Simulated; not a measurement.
# Charge state −1 of V_O (site 2) in AlPO4 (P3_121), part 2 of 2

Aim: the structure, spin and electronic states of V_O (site 2) in AlPO4 (P3_121) with charge −1. The model is a cell of 72 host atoms with 1 O taken out.

Plane-wave PAW DFT, PBEsol; relaxation and single points of a defect supercell at fixed charge in a uniform background.

So far: Set-up; Geometry, PBEsol.

### 2. Geometry, PBEsol (continued)

Level of this step: plane-wave PAW DFT, PBEsol; relaxation of all atoms of a defect supercell at fixed charge in a uniform background.

Relaxation path:

| step | energy less that of the first step (eV) | largest force component (eV/Å) |
| --- | --- | --- |
| 1 | 0.0000 | 6.6609 |
| 2 | -2.0390 | 3.4718 |
| 3 | -3.5080 | 0.9749 |
| 4 | -3.6703 | 0.4497 |
| 5 | -3.7485 | 0.2867 |
| 6 | -3.7719 | 0.2520 |
| 7 | -3.8098 | 0.1802 |
| 8 | -3.7768 | 0.3753 |
| 9 | -3.8272 | 0.1119 |
| 10 | -3.8240 | 0.1303 |
| 11 | -3.8301 | 0.0952 |
| 12 | -3.8308 | 0.0346 |
| 13 | -3.8308 | 0.0430 |
| 14 | -3.8308 | 0.0346 |
| 15 | -3.8308 | 0.0438 |
| 16 | -3.8311 | 0.0055 |

Relaxation steps 8, 10, 13, 15 were tried and not accepted.

The atoms that moved most (Å, from the sites as typed, ahead of the random displacement, the mean shift of all atoms taken out):

| atom | dx | dy | dz | length |
| --- | --- | --- | --- | --- |
| Al55 | -0.370 | 0.113 | 0.129 | 0.407 |
| O64 | -0.022 | 0.251 | 0.245 | 0.352 |
| P60 | 0.243 | -0.168 | -0.099 | 0.312 |
| O62 | 0.103 | -0.209 | -0.177 | 0.292 |
| O52 | 0.169 | -0.219 | 0.044 | 0.280 |
| O71 | 0.075 | -0.164 | -0.164 | 0.244 |
| O65 | -0.191 | 0.045 | 0.113 | 0.227 |
| O43 | -0.034 | -0.169 | -0.136 | 0.220 |

The largest force component ends at 0.0055 eV/Å, within the tolerance of 0.02 eV/Å. The energy fell by 3.83 eV, counted from the randomly displaced start.

Neighbours of the ideal centre at the end:

| atom | distance (Å) |
| --- | --- |
| P60 | 1.372 |
| Al55 | 1.421 |
| O62 | 2.245 |
| O71 | 2.294 |
| O65 | 2.634 |
| O44 | 2.725 |
| O64 | 2.818 |
| O52 | 3.059 |

### 3. Single point on the relaxed structure

The relaxed structure is kept and the sampling changed to a 2×2×2 shifted mesh. This run also reports how far each state near the gap is spread, and the spin density at the nuclei.

The sampling is now a 2×2×2 shifted mesh.

The input, qm1_M1.point/input.yaml:

```yaml
crystal:
  checkpoint: "../qm1_M1.relax.run"
  host: checkpoint
total_charge: -1
basis:
  ecutwfc: 420
  xc_grid: 2
hamiltonian:
  xc: pbesol
kpoints:
  mp_grid: { grid: [2, 2, 2], shift: [0.5, 0.5, 0.5] }
magnetization:
  spin_polarized: true
  initial_magnetization: 1
  spin_locking: { lock_magnetization: hard }
scf:
  occupations: { method: fermi_dirac, width: 0.01 }
  max_iter: 60
output:
  forces: true
  eigenvalues: true
  charged_corrections:
    epsilon: [2.41, 2.41, 2.45]
    static_epsilon: 4.71
    defect_position: [0.707682, 0.645532, 0.397514]
  eigenstates: { localisation: true }
  populations: true
  efg: {}
checkpoint:
  read: "../qm1_M1.relax.run"
  write: "../qm1_M1.point.run"
  compress: false
  write_wavefunctions: false
  write_every: 100000
```

The run is started by

```console
$ dft run input.yaml --threads 4 --pin off --max-ram 7536MiB --backend cpu --events-out ev --progress --plain --runs-dir out
```

Numbers of over 12 decimals in the logs are rounded to 6 here.

Output:

```text
[...]
crystal.checkpoint: the structure is that of <dir>, a `relax` run, at its step 16: its result, under pbesol at a charge of -1 e; 71 atoms read, 0 with a starting moment; crystal.structure_sha256 for this input is
[...]
Crystal: 71 atoms, lattice volume = 946.487 Å³
Basis set: ecut = 420 eV, 18493 PW (Γ), exchange–correlation on 144×144×150 points (8 copies of the dense FFT grid, shifted against one another)
Bands: 261, of which v1, the nominal top of the filled ones, is band 190 counted from 1 (189 counted from 0)
Symmetry: 1 space group operations
[...]
k-points: 4 of 8 (time reversal used)
[...]
Stability of the state it starts from, as read at its close in the collinear treatment: not read negative (Ritz values of 1 − χ₀K, real part plus size of imaginary part, from 1.1 to 1.3, by its mixing steps under no symmetry); [...]
Starting moments: Σ|m| = 1 μB on 71 of 71 sites; this step starts from the density that it was given
[...]
iter 1 solved again at ethr=1.01e-7 eV; its pass at ethr=3.10e-3 eV (dr2=3.82e-4 eV) is discarded
[...]
SCF iter   7: F=-41595.059071 eV  HF=-41595.059071 eV  |F-HF|=1.24e-10  |Δ(HF+E_count)|=   1.87e-8  Δρ=3.60e-7 (↑3.42e-7 ↓3.60e-7)  dr2=4.63e-9  dr2_m=3.32e-11  M=1.000 μB ∫|m|=1.046 μB  ethr=8.28e-12  ⟨swp⟩=4.5  Hψ=5124  notcnv=0
SCF 1 converged in 7 iterations: F = -41595.059071 eV  dr2 = 4.63e-9
[...]
SCF converged after 7 iterations
[...]
Magnetization: 1.0000 μB (190.0000 up, 189.0000 down)
Absolute magnetization: 1.0501 μB (∫|ρ↑−ρ↓|, with the PAW one-centre terms)
[...]
Per-site moments (μB) at R_I (Å): [(7.35990360977107e-5, 0.715766), (0.000118924, 0.716756), (6.144613553303418e-5, 0.717168), [... 68 left out ...]
Free energy (F): -41595.059071 eV
[...]
Internal energy: -41595.059071 eV  (E = F + TS)
E sigma→0 (E₀):  -41595.059071 eV
Fermi energy:    7.443708 (↑ 7.504978, ↓ 5.549182) eV
[...]
--- Forces (eV/Å), atoms counted from 1 ---
  atom   1  Al    -0.00187012    -0.00414279    -0.00989769
  atom   2  Al    -0.00546772    -0.00065060     0.00471643
  [... 31 atoms left out ...]
  atom  34  O     -0.00363640     0.01654171     0.01324570
  [... 2 atoms left out ...]
  atom  37  Al     0.00020378    -0.00960605    -0.00933289
  [... 6 atoms left out ...]
  atom  44  O     -0.00331038     0.00079794    -0.00154302
  [... 7 atoms left out ...]
  atom  52  O     -0.01299932    -0.00846985     0.01737877
  [... 2 atoms left out ...]
  atom  55  Al    -0.00841164     0.01552257    -0.02050705
  [... 4 atoms left out ...]
  atom  60  P      0.00822246    -0.00997572     0.00880267
  [... 1 atom left out ...]
  atom  62  O      0.00090555     0.00011206     0.00327952
  [... 1 atom left out ...]
  atom  64  O      0.00314150     0.00594977     0.01063734
  atom  65  O      0.01233403     0.00308672     0.00078034
  [... 5 atoms left out ...]
  atom  71  O     -0.00573523     0.00049012     0.00318785
  max |Σ_I F_I| component: 1.27e-5 eV/Å
--- PAW observables at the nuclei: V_zz in 10²¹ V/m², potentials from the cell's mean, atoms counted from 1 ---
  [... 66 lines on atoms farther from the defect left out ...]
  atom  34  O  V_zz =   +10.453870   η = 0.1536   by run symmetry: allowed
            electrostatic potential = -618.361202 V   contact ρ = 2140.680925 e/Å³   contact ρ_s (e/Å³): all electrons +0.008083, valence +0.009107
  [... 4 lines on atoms farther from the defect left out ...]
  atom  37  Al V_zz =    -1.343689   η = 0.9136   by run symmetry: allowed
[...]
atom  44  O  V_zz =   +10.903663   η = 0.0345   by run symmetry: allowed
[...]
atom  52  O  V_zz =   +10.334527   η = 0.1385   by run symmetry: allowed
[...]
atom  55  Al V_zz =    -2.242389   η = 0.7165   by run symmetry: allowed
[...]
atom  60  P  V_zz =   -10.822467   η = 0.2416   by run symmetry: allowed
[...]
atom  62  O  V_zz =   +10.369883   η = 0.0729   by run symmetry: allowed
[...]
atom  64  O  V_zz =    +8.743961   η = 0.3372   by run symmetry: allowed
[...]
atom  65  O  V_zz =   +10.221599   η = 0.1867   by run symmetry: allowed
[...]
atom  71  O  V_zz =   +10.296342   η = 0.1766   by run symmetry: allowed
[...]
--- Charged-cell corrections in eV (Makov–Payne, q = -1.000 e, ε = [2.410, 2.410, 2.450] of the electrons, 4.710 with the ions) ---
[...]
E_corr1          = +0.857489  (monopole, q²α_M/2ε̄L, of the cell on which ε is isotropic)
  F Makov-Payne    = n/a  (the rows are of the electrons' constant alone; dft place-levels tells what screens the charge)
[...]
--- Band table (eV; the first three rows and the last of 8) ---
[...]
[... further k-points left out ...]
--- Löwdin populations: 71 sites ---
  site symbol       q [e]    m [muB]
     0     Al      1.6181     0.0018
     1     Al      1.6184     0.0020
  [... 31 atoms left out ...]
    33      O      6.7958     0.0003
  [... 2 atoms left out ...]
    36     Al      1.6445     0.0092
  [... 6 atoms left out ...]
    43      O      6.7735     0.0023
  [... 7 atoms left out ...]
    51      O      6.7850     0.0361
  [... 2 atoms left out ...]
    54     Al      2.2984     0.6033
  [... 4 atoms left out ...]
    59      P      3.4755     0.1436
  [... 1 atom left out ...]
    61      O      6.7893     0.0019
  [... 1 atom left out ...]
    63      O      6.7875     0.0475
    64      O      6.7715     0.0095
  [... 5 atoms left out ...]
    70      O      6.7944     0.0011
  spilling = 0.014659 (of n_electrons = 379.000000)
```

It took 1.9 min on 4 threads of Intel Xeon Platinum 8259CL at 2.50GHz (Skylake/Cascade Lake), shared host; peak memory 4.9 GiB; 7.4 min of CPU time.

Under PBEsol at a 2×2×2 shifted mesh the largest force component on this structure is 0.02 eV/Å.

From eigenstates.tsv, first k-point; energies on the run's zero. The participation number counts the atoms that a state is spread over, of 71; bands count from 0.

| spin | band | energy (eV) | occupation | participation | largest share on | share |
| --- | --- | --- | --- | --- | --- | --- |
| down | 183 | 1.834 | 1.00 | 20.7 | O49 | 0.12 |
| down | 184 | 1.898 | 1.00 | 14.1 | O71 | 0.18 |
| down | 185 | 1.959 | 1.00 | 11.3 | O65 | 0.17 |
| down | 186 | 2.054 | 1.00 | 6.6 | O52 | 0.30 |
| down | 187 | 2.212 | 1.00 | 4.8 | O71 | 0.27 |
| down | 188 | 3.188 | 1.00 | 5.9 | P60 | 0.31 |
| down | 189 | 8.041 | 0.00 | 12.5 | Al55 | 0.24 |
| down | 190 | 8.643 | 0.00 | 27.6 | Al55 | 0.14 |
| down | 191 | 8.838 | 0.00 | 41.5 | P60 | 0.07 |
| down | 192 | 8.947 | 0.00 | 54.5 | O63 | 0.03 |
| down | 193 | 9.285 | 0.00 | 49.2 | O12 | 0.04 |
| up | 184 | 1.878 | 1.00 | 17.6 | O71 | 0.17 |
| up | 185 | 1.942 | 1.00 | 11.9 | O65 | 0.16 |
| up | 186 | 2.025 | 1.00 | 7.9 | O52 | 0.27 |
| up | 187 | 2.191 | 1.00 | 5.0 | O71 | 0.27 |
| up | 188 | 2.957 | 1.00 | 6.5 | P60 | 0.27 |
| up | 189 | 6.960 | 1.00 | 4.5 | Al55 | 0.43 |
| up | 190 | 8.464 | 0.00 | 64.3 | Al55 | 0.03 |
| up | 191 | 8.688 | 0.00 | 26.0 | P60 | 0.11 |
| up | 192 | 8.921 | 0.00 | 55.3 | O63 | 0.03 |
| up | 193 | 9.257 | 0.00 | 48.2 | P60 | 0.05 |
| up | 194 | 9.467 | 0.00 | 37.9 | P60 | 0.09 |

Under PBEsol at the first k-point of a 2×2×2 shifted mesh, the highest filled state is spin up, spread over 5 of 71 atoms, and the lowest empty one, 1.08 eV above it, is spin down, spread over 13 of 71 atoms.

Löwdin populations of the atoms near the centre, and their excess over far atoms of the same element, which can also hold differences between inequivalent host sites (the log counts sites from 0):

| atom | distance from the centre (Å) | electrons | excess |
| --- | --- | --- | --- |
| P60 | 1.37 | 3.475 | 0.697 |
| Al55 | 1.42 | 2.298 | 0.679 |
| O62 | 2.25 | 6.789 | -0.003 |
| O71 | 2.29 | 6.794 | 0.002 |
| O65 | 2.63 | 6.771 | -0.021 |
| O44 | 2.72 | 6.774 | -0.019 |
| O64 | 2.82 | 6.788 | -0.005 |
| O52 | 3.06 | 6.785 | -0.007 |

The largest moments in the atoms' spheres: Al55 0.07, O64 0.04, P60 0.04, O52 0.03, O65 0.01, O61 0.00 μB.

Contact couplings A = (2/3) μ0 ge μB gN μN ρs / (2S h), for each element's most abundant magnetic isotope:

| atom | isotope | distance from the centre (Å) | contact spin density (e/Å³) | A (MHz) |
| --- | --- | --- | --- | --- |
| Al55 | 27Al | 1.42 | 6.35 | 1096.8 |
| P60 | 31P | 1.37 | 3.95 | 1060.5 |
| O52 | 17O | 3.06 | 1.40 | -125.5 |
| P41 | 31P | 4.46 | 0.369 | 99.0 |
| O64 | 17O | 2.82 | 0.502 | -45.1 |
| O65 | 17O | 2.63 | 0.398 | -35.7 |
| O61 | 17O | 3.42 | 0.224 | -20.1 |
| P23 | 31P | 3.50 | 0.0722 | 19.4 |
| O8 | 17O | 3.62 | 0.173 | -15.5 |
| O29 | 17O | 3.71 | 0.173 | -15.5 |

From the caveats of place-levels on the PBEsol run of this state at a 2×2×2 shifted mesh, each cut to its opening words:

- charge −1 (1 μB): its displacements don't fall off away from the defect: farther atoms stand 0.075 Å off the host's places

### 4. Outcome

| Item | Value |
| --- | --- |
| charge | −1 |
| total moment | 1.00 μB, locked in the input |
| energy gained in the first finished relaxation of this state as set up | 3.83 eV, from the randomly displaced start |
| largest displacement from the ideal sites | 0.41 Å |
| atoms nearest to the centre | P 1.37, Al 1.42, O 2.25, O 2.29, O 2.63, O 2.72 Å |
| highest filled state at the first k-point | spin up, spread over 5 of 71 atoms |
| lowest empty state at the first k-point | 1.08 eV above it, spin down, spread over 13 of 71 atoms |
| largest contact hyperfine coupling | 1097 MHz (27Al, Al55) |

What this shows: At charge −1 the cell relaxes by 3.83 eV from its start (a figure that depends in part on that start) in its first finished relaxation; after the last one (PBEsol) atoms stand up to 0.41 Å from the ideal sites; at the first k-point the highest filled state is spread over 5 of 71 atoms and the lowest empty one lies 1.08 eV above it. place-levels (PBEsol) holds charge −1 at 1 μB, and puts (0/−1) at 6.10 eV above the valence top, with a gap of 5.66 eV. The energy fell by 3.831 eV from the randomly displaced start; against the sites as typed, Al55 ends farthest off, by 0.41 Å, once the mean shift is taken out. Against a neutral run at the same places, place-levels reads the difference in charge as narrow (1.32 Å where it is widest against the cell, wide from 1.49 Å); the carrier so read can be that of either run. What this leaves open: PBEsol makes the gap too small and tends to spread out bound carriers.

[Logs are printed without paths, hosts, clocks, repeated set-up lines and the standing remarks that a program may print on its own settings, such as how far it seeks lower states.]

[Hosts, paths, dates, database ids (printed as entryN), source tags and the programs' standing remarks are cut or masked in the printed files.]

[A defect's name tells the site on which it was built; relaxed atoms can leave that site.]

[For some hosts the program warned that the k-mesh of the response run may be too coarse for force constants and the static dielectric constant; such warnings are not shown here.]
